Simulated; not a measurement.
## Moving the knobs of a GW run on LiTaO3 (R3c)

A base run on LiTaO3 (R3c), then changed inputs.

Method: G0W0 on LDA, plane waves, PAW.

## Step 1: Set-up

Symmetry: R3c, No. 161, trigonal system. Conventional cell: a = 5.154 Å, b = 5.154 Å, c = 13.783 Å, α = 90.00°, β = 90.00°, γ = 120.00°. Nearest to Li lie 6 O at 2.04 to 2.31 Å. Ta has 6 O at 1.91 to 2.07 Å nearest. Nearest to O lie 2 Ta at 1.91 to 2.07 Å and 2 Li at 2.04 to 2.31 Å. Farther neighbours and most contacts between anions are not listed.

The cell and positions come from the Crystallography Open Database and are kept as given unless a step says otherwise. Spin-orbit coupling is left out unless a step names it. The default PAW set here is soft_2. Its files were made with PBE.

## Step 2: The base run: 4×4×4 mesh, 269 empty bands, screening to 108 eV

Now the one-shot GW correction: screening in the RPA, then the self-energy of the levels asked for.

Contents of input.yaml:

```yaml
crystal:
  lattice:
    - [2.577, 1.4878316437, 4.5943333333]
    - [-2.577, 1.4878316437, 4.5943333333]
    - [0.0, -2.9756632874, 4.5943333333]
  atoms:
    - { symbol: Li, position: [0.2808, 0.2808, 0.2808] }
    - { symbol: Li, position: [0.7808, 0.7808, 0.7808] }
    - { symbol: Ta, position: [0.0009, 0.0009, 0.0009] }
    - { symbol: Ta, position: [0.5009, 0.5009, 0.5009] }
    - { symbol: O, position: [0.11927, 0.3637, 0.72643] }
    - { symbol: O, position: [0.72643, 0.11927, 0.3637] }
    - { symbol: O, position: [0.3637, 0.72643, 0.11927] }
    - { symbol: O, position: [0.22643, 0.8637, 0.61927] }
    - { symbol: O, position: [0.8637, 0.61927, 0.22643] }
    - { symbol: O, position: [0.61927, 0.22643, 0.8637] }
kpoints:
  mp_grid: { grid: [4, 4, 4] }
hamiltonian:
  xc: lda
scf:
  occupations: { method: fixed }
gw:
  n_empty_bands: 269
  ecut_chi: 108
  qp_bands: [v3, c3]
  qp_kpoints: band_edges
  screening: { model: contour_deformation }
```

Started as:

```bash
$ dft run input.yaml --threads 3 --pin off --max-ram 92160MiB --backend cuda --events-out ev --progress --plain --runs-dir out --devices 1 --max-vram 13GiB  # rebuilt from the run's record
```

Numbers of over 12 decimals in the logs are rounded to 6 here.

Log:

```text
GPUs: using 1 of 1 available (devices: 1).
Engine: dft, x86_64-unknown-linux-gnu
Pseudopotentials: kind: paw
Pseudopotential: Li, paw, valence charge 3, recommended cutoff 420 eV (normal), Li.paw
Pseudopotential: Ta, paw, valence charge 13, recommended cutoff 420 eV (normal), Ta.paw
Pseudopotential: O, paw, valence charge 6, recommended cutoff 420 eV (normal), O.paw
Functional definition: SPW92
  exchange = slater_x
  correlation = pw_c
device memory: the entry about to start is reckoned to put 2.4 GiB on a device that reports 50.9 GiB free (of which the cap on the GPU budget leaves the run 13.0 GiB)
GPU FFT provider: cuFFT
GPU libraries: cuBLAS 13.8.2, cuFFT 12.4.0, cuSOLVER 12.3.4
Crystal: 10 atoms, lattice volume = 105.692 Å³
Basis set: ecut = 420 eV, 2079 PW (Γ)
Bands: 44, of which v1, the nominal top of the filled ones, is band 34 counted from 1 (33 counted from 0)
Symmetry: 6 space group operations
Space group: R3c (ITA 161), of the structure as read, at distance tolerance 4.7e-5 Å
k-points: 13 of 64 (time reversal used)
Non-local potential: Li, projectors of the file, l = 0: 3, l = 1: 2, l = 2: 1
Non-local potential: Ta, projectors of the file, l = 0: 3, l = 1: 2, l = 2: 2, l = 3: 1
Non-local potential: O, projectors of the file, l = 0: 2, l = 1: 2, l = 2: 1
PAW form: soft (Blöchl's): semilocal exchange-correlation on the pseudo side does not see the compensation charge
PAW frozen core: Ta, regenerated for the run's functional, and the local potential with it (the file was generated under x = pbe(κ = 0.804, μ = 0.219515), c = pbe(β = 0.066725))
PAW frozen core: O, regenerated for the run's functional, and the local potential with it (the file was generated under x = pbe(κ = 0.804, μ = 0.219515), c = pbe(β = 0.066725))
PAW one-centre angular grid: Li, 110 points (default); XC on 64 Gauss nodes
PAW one-centre angular grid: Ta, 590 points (default); XC on 64 Gauss nodes
PAW one-centre angular grid: O, 110 points (default); XC on 64 Gauss nodes
Initial density: superposition of atomic densities (neutral atoms: chi_scale 0, normalization atom), corrected by the library's trained network
Initial wavefunctions: pseudopotential atomic-orbital guess
GPU buffer pool allocated for 64000 grid points (all kernels)
GPU transforms: local potential and band sums: pruned to the plane-wave sphere, on 40×40×40
Functional: x = slater, c = lda
SCF iter   1: F=—  HF=-23112.874648 eV  |F-HF|=—  |Δ(HF+E_count)|=         —  Δρ=2.06e-2  dr2=4.28e-1  ethr=1.77e-3  ⟨swp⟩=5.0  Hψ=2098  notcnv=0  defer=94
preconditioner: auto → Resta (q_TF=auto, 2.535 Å⁻¹)  ε∞=5.2  [insulator: Δε(μ)=3.503 eV  Ē_g=12.228 eV  n_scr=26 (ndim 8)  ℏωp=25.0 eV  f_vac=0.018  ε∞_Penn≈5.2]
[...]
NSCF: frozen V_eff on 1 k-points
SCF converged after 7 iterations
Free energy (F): -23112.765762 eV
Harris-Foulkes:  -23112.765762 eV  (|F-HF|=3.69e-9)
Internal energy: -23112.765762 eV  (E = F + TS)
E sigma→0 (E₀):  -23112.765762 eV
Fermi energy:    7.294415 eV
--- Per-component energies (eV) ---
  E_band       = -607.173075
  E_kinetic    = 1816.849474
  E_local      = -4002.347858  (includes V_loc(G=0)·N_el)
  E_nonlocal   = 273.771760
  E_hartree    = 1389.493438
  E_xc         = -888.484591
  E_vxc        = -993.339285  (∫ρ·V_xc dr)
  E_paw        = -17218.737825  (= ΣΔE_a)
  E_vpaw       = -481.108835  (= ΣTr[D̂ρ^β])
  E_aug_tail   = 0.015459  (compensation charges beyond the density's cutoff)
  E_ewald      = -4484.424955
  E_core_change = 1.099334  (= ΣΔE_core)
  E_smearing   = -0.000000  (= −TS)
  E_closure    = 0.000000  (closes the sum)
  Σ components = -23112.765762   (vs F -23112.765762, Δ=0.00e0)
--- Band table (eV; the first three rows and the last of 13) ---
  k-point 0: bands = [... 30 lower, 6.8225, 6.9414, 7.2944, 7.2944, 11.0898, 11.0898, 11.4427, 13.1785, ... 6 higher]
  k-point 1: bands = [... 30 lower, 6.9021, 6.9575, 7.1213, 7.2350, 11.3689, 11.4055, 11.8225, 13.0758, ... 6 higher]
  k-point 2: bands = [... 30 lower, 6.9593, 6.9593, 7.0670, 7.0670, 11.8889, 11.8889, 12.5634, 12.5634, ... 6 higher]
  k-point 12: bands = [... 30 lower, 7.0103, 7.0103, 7.0103, 7.0103, 12.4670, 12.4670, 12.7704, 12.7704, ... 6 higher]
--- G₀W₀: contour deformation, 6 samples at zero and on the imaginary axis and 1 off it, 64 q-points, 269 empty bands' worth ---
  eigenvalues of the whole cell's RPA ε∞ on this k-mesh (on a slab, of 1 + 4πα/V) = 4.9332, 4.9332, 5.0331; static W/v taken at q = 0 is 0.201413
  bands read: the sum over 303 bands ends inside a degenerate multiplet in 4 slots, whose members it reads at an even weight; the widest, k=12: bands 301 to 304 (counted from 1) at 3/4 each
  gw.qp_kpoints: band_edges: 13 of 13 stored k-points solved, in 1 pass; an edge of the gap read off the rows below is read off those points alone
    ik  band        ε_KS         Σx   Σc(E_QP)       V_xc       Z   E_QP_lin       E_QP  E_QP is
     0    32      6.9414   -25.9067     4.3859   -21.1475  0.7509     6.5660     6.5680  root
     0    33      7.2944   -25.9467     4.6022   -20.9754  0.7459     6.9233     6.9253  root
     0    34      7.2944   -25.9467     4.6022   -20.9754  0.7459     6.9233     6.9253  root
     0    35     11.0898   -13.6322    -4.6651   -19.5949  0.7972    12.4078    12.3874  root
     0    36     11.0898   -13.6322    -4.6651   -19.5949  0.7972    12.4078    12.3874  root
     0    37     11.4427   -13.9396    -4.5821   -19.8054  0.7916    12.7474    12.7263  root
     1    32      6.9575   -25.7371     4.6161   -20.7092  0.7451     6.5431     6.5457  root
     1    33      7.1213   -25.5795     4.6350   -20.5486  0.7427     6.7230     6.7254  root
[...]
12    34      7.0103   -25.6352     4.6471   -20.5837  0.7427     6.6034     6.6060  root
    12    35     12.4670   -13.8299    -4.9498   -20.1026  0.7804    13.8176    13.7899  root
    12    36     12.4670   -13.8299    -4.9498   -20.1026  0.7804    13.8176    13.7899  root
    12    37     12.7704   -15.0356    -4.9732   -21.4110  0.7696    14.2076    14.1725  root
```

Run time: 24 s. Hardware: 1 × NVIDIA H100 80GB HBM3 (shared by 6 runs) with 3 threads of AMD EPYC 7R13 (Zen 3), shared host; peak memory 1.4 GiB.

Numbers from this step:

```
bands summed                                 : 303
RPA ε∞ on this mesh (eigenvalues)            : 4.933, 4.933, 5.033
plane waves in the screening matrix          : 277
q-points in the mesh                         : 64
G0W0 gap on the mesh                         : 5.462 eV
k of the valence top                         : 0, 0, 0
k of the conduction bottom                   : 0, 0, 0
starting gap on the mesh                     : 3.795 eV
Z at the valence top                         : 0.7459
Z at the conduction bottom                   : 0.7972
least direct G0W0 gap on the computed points : 5.462 eV
```

The gap on the mesh goes from 3.80 eV to 5.46 eV, a correction of +1.67 eV. Between the two edge states, bare exchange in place of the xc potential would open the gap by 10.93 eV, and correlation takes back 9.27 eV.

## Step 3: Variant: coarser q mesh

input.yaml: that of step 2 with these lines changed.

```diff
@@ -23,4 +23,4 @@
 gw:
-  n_empty_bands: 269
-  ecut_chi: 108
+  n_empty_bands: 239
+  ecut_chi: 100
   qp_bands: [v3, c3]
@@ -28 +28,2 @@
   screening: { model: contour_deformation }
+  q_mesh: [2, 2, 2]
```

Log:

```text
GPUs: using 1 of 1 available (devices: 1).
[...]
GPU FFT provider: cuFFT
GPU libraries: cuBLAS 13.8.2, cuFFT 12.4.0, cuSOLVER 12.3.4
Crystal: 10 atoms, lattice volume = 105.692 Å³
Basis set: ecut = 420 eV, 2079 PW (Γ)
Bands: 44, of which v1, the nominal top of the filled ones, is band 34 counted from 1 (33 counted from 0)
[... 1 set-up line as in the run before ...]
[...]
k-points: 13 of 64 (time reversal used)
[...]
GPU buffer pool allocated for 64000 grid points (all kernels)
[...]
SCF iter   1: F=—  HF=-23112.874648 eV  |F-HF|=—  |Δ(HF+E_count)|=         —  Δρ=2.06e-2  dr2=4.28e-1  ethr=1.77e-3  ⟨swp⟩=5.0  Hψ=2098  notcnv=0  defer=94
[...]
SCF iter   7: F=-23112.765762 eV  HF=-23112.765762 eV  |F-HF|=3.69e-9  |Δ(HF+E_count)|=   1.04e-8  Δρ=3.45e-6  dr2=1.50e-8  ethr=1.47e-10  ⟨swp⟩=11.5  Hψ=2108  notcnv=0
SCF 1 converged in 7 iterations: F = -23112.765762 eV  dr2 = 1.50e-8
[...]
NSCF: frozen V_eff on 13 k-points
[...]
G₀W₀ screening: q 1/4
[... further progress lines ...]
[...]
SCF converged after 7 iterations
Free energy (F): -23112.765762 eV
[...]
Internal energy: -23112.765762 eV  (E = F + TS)
E sigma→0 (E₀):  -23112.765762 eV
Fermi energy:    7.294415 eV
[...]
--- Band table (eV; the first three rows and the last of 13) ---
  k-point 0: bands = [... 30 lower, 6.8225, 6.9414, 7.2944, 7.2944, 11.0898, 11.0898, 11.4427, 13.1785, ... 6 higher]
  k-point 1: bands = [... 30 lower, 6.9021, 6.9575, 7.1213, 7.2350, 11.3689, 11.4055, 11.8225, 13.0758, ... 6 higher]
  k-point 2: bands = [... 30 lower, 6.9593, 6.9593, 7.0670, 7.0670, 11.8889, 11.8889, 12.5634, 12.5634, ... 6 higher]
  k-point 12: bands = [... 30 lower, 7.0103, 7.0103, 7.0103, 7.0103, 12.4670, 12.4670, 12.7704, 12.7704, ... 6 higher]
[...]
0    32      6.9414   -26.0965     4.5903   -21.1475  0.7486     6.5806     6.5826  root
     0    33      7.2944   -26.1103     4.7840   -20.9754  0.7442     6.9417     6.9436  root
     0    34      7.2944   -26.1103     4.7840   -20.9754  0.7442     6.9417     6.9436  root
     0    35     11.0898   -13.4260    -4.8192   -19.5949  0.7940    12.4637    12.4395  root
     0    36     11.0898   -13.4260    -4.8192   -19.5949  0.7940    12.4637    12.4395  root
     0    37     11.4427   -13.7546    -4.7171   -19.8054  0.7891    12.8007    12.7763  root
     1    32      6.9575   -25.8695     4.7698   -20.7092  0.7439     6.5647     6.5671  root
     1    33      7.1213   -25.6925     4.7712   -20.5486  0.7418     6.7464     6.7486  root
[...]
12    34      7.0103   -25.7771     4.8064   -20.5837  0.7414     6.6210     6.6234  root
    12    35     12.4670   -13.7367    -5.0027   -20.1026  0.7794    13.8604    13.8302  root
    12    36     12.4670   -13.7367    -5.0027   -20.1026  0.7794    13.8604    13.8302  root
    12    37     12.7704   -14.9858    -4.9748   -21.4110  0.7701    14.2582    14.2208  root
```

Elapsed: 6.5 s, on 1 × NVIDIA H100 80GB HBM3 (shared by 6 runs) with 3 threads; peak memory 1.3 GiB.

Against the base:

```tsv
setting	base	variant
empty bands	269	239
screening cutoff (eV)	108	100
q mesh	-	[2, 2, 2]
```

```tsv
quantity	variant	base
starting gap on the mesh	3.795	3.795
G0W0 gap on the mesh	5.491	5.462
least direct G0W0 gap on the computed points	5.496	5.462
Z at the valence top	0.744	0.746
Z at the conduction bottom	0.794	0.797
```

## Step 4: Variant: larger pair-density box

input.yaml: that of step 3 with these lines changed.

```diff
@@ -28,2 +28,2 @@
   screening: { model: contour_deformation }
-  q_mesh: [2, 2, 2]
+  ecutfock_ratio: 2
```

Log:

```text
GPUs: using 1 of 1 available (devices: 1).
[...]
GPU FFT provider: cuFFT
GPU libraries: cuBLAS 13.8.2, cuFFT 12.4.0, cuSOLVER 12.3.4
Crystal: 10 atoms, lattice volume = 105.692 Å³
Basis set: ecut = 420 eV, 2079 PW (Γ)
Bands: 44, of which v1, the nominal top of the filled ones, is band 34 counted from 1 (33 counted from 0)
[... 1 set-up line as in the run before ...]
[...]
k-points: 13 of 64 (time reversal used)
[...]
GPU buffer pool allocated for 64000 grid points (all kernels)
[...]
SCF iter   1: F=—  HF=-23112.874648 eV  |F-HF|=—  |Δ(HF+E_count)|=         —  Δρ=2.06e-2  dr2=4.28e-1  ethr=1.77e-3  ⟨swp⟩=5.0  Hψ=2098  notcnv=0  defer=94
[...]
SCF iter   7: F=-23112.765762 eV  HF=-23112.765762 eV  |F-HF|=3.69e-9  |Δ(HF+E_count)|=   1.04e-8  Δρ=3.45e-6  dr2=1.50e-8  ethr=1.47e-10  ⟨swp⟩=11.5  Hψ=2108  notcnv=0
SCF 1 converged in 7 iterations: F = -23112.765762 eV  dr2 = 1.50e-8
[...]
G₀W₀ screening: q 1/13
[... further progress lines ...]
[...]
SCF converged after 7 iterations
Free energy (F): -23112.765762 eV
[...]
Internal energy: -23112.765762 eV  (E = F + TS)
E sigma→0 (E₀):  -23112.765762 eV
Fermi energy:    7.294415 eV
[...]
--- Band table (eV; the first three rows and the last of 13) ---
  k-point 0: bands = [... 30 lower, 6.8225, 6.9414, 7.2944, 7.2944, 11.0898, 11.0898, 11.4427, 13.1785, ... 6 higher]
  k-point 1: bands = [... 30 lower, 6.9021, 6.9575, 7.1213, 7.2350, 11.3689, 11.4055, 11.8225, 13.0758, ... 6 higher]
  k-point 2: bands = [... 30 lower, 6.9593, 6.9593, 7.0670, 7.0670, 11.8889, 11.8889, 12.5634, 12.5634, ... 6 higher]
  k-point 12: bands = [... 30 lower, 7.0103, 7.0103, 7.0103, 7.0103, 12.4670, 12.4670, 12.7704, 12.7704, ... 6 higher]
[...]
0    32      6.9414   -25.9067     4.4253   -21.1475  0.7516     6.6059     6.6075  root
     0    33      7.2944   -25.9467     4.6409   -20.9754  0.7467     6.9624     6.9640  root
     0    34      7.2944   -25.9467     4.6409   -20.9754  0.7467     6.9624     6.9640  root
     0    35     11.0898   -13.6322    -4.6283   -19.5949  0.7977    12.4458    12.4241  root
     0    36     11.0898   -13.6322    -4.6283   -19.5949  0.7977    12.4458    12.4241  root
     0    37     11.4427   -13.9396    -4.5445   -19.8054  0.7921    12.7863    12.7639  root
     1    32      6.9575   -25.7371     4.6530   -20.7092  0.7459     6.5805     6.5826  root
     1    33      7.1213   -25.5795     4.6712   -20.5486  0.7435     6.7596     6.7616  root
[...]
12    34      7.0103   -25.6352     4.6833   -20.5837  0.7435     6.6401     6.6422  root
    12    35     12.4670   -13.8299    -4.9114   -20.1026  0.7809    13.8577    13.8283  root
    12    36     12.4670   -13.8299    -4.9114   -20.1026  0.7809    13.8577    13.8283  root
    12    37     12.7704   -15.0356    -4.9309   -21.4110  0.7703    14.2522    14.2148  root
```

Run time: 15 s. Hardware: 1 × NVIDIA H100 80GB HBM3 (shared by 6 runs) with 3 threads; peak memory 1.3 GiB.

The G0W0 gap on the mesh is 5.460 eV.

Against the base:

```tsv
setting	base	variant
empty bands	269	239
screening cutoff (eV)	108	100
ecutfock ratio	-	2
```

```tsv
quantity	variant	base
starting gap on the mesh	3.795	3.795
G0W0 gap on the mesh	5.460	5.462
least direct G0W0 gap on the computed points	5.460	5.462
Z at the valence top	0.747	0.746
Z at the conduction bottom	0.798	0.797
```

## Step 5: Summary of results

| Item | Value |
| --- | --- |
| base | 5.46 eV, 24 s |
| coarser q mesh | 5.49 eV, 6.5 s |
| larger pair-density box | 5.46 eV, 15 s |

What this shows: Coarser q mesh: the gap moves by +0.03 eV and the time by a factor of 0.27; such settings are too crude to quote. The variant differs from the base in empty bands, screening cutoff and q mesh together, so the change can't be laid to one of them. Larger pair-density box: the gap moves by −0.002 eV. The variant differs from the base in empty bands, screening cutoff and ecutfock ratio together, so the change can't be laid to one of them. All runs here use a coarse mesh and modest cutoffs; they test settings and are not final values. The many-body steps are scalar-relativistic: spin-orbit coupling is not in them.

[Paths, hosts, dates, memory and timing lines, banners, echoed tables and standing remarks are left out of the program output.]

[Logs are printed without paths, hosts, clocks, repeated set-up lines and the standing remarks that a program may print on its own settings, such as how far it seeks lower states.]

[Runs of the session that timed out or met a known fault of the program may be left out.]

[Cells called generated may have been cut or substituted from an entry of the Crystallography Open Database or the Materials Project.]

[Hosts, paths, dates, database ids (printed as entryN), source tags and the programs' standing remarks are cut or masked in the printed files.]
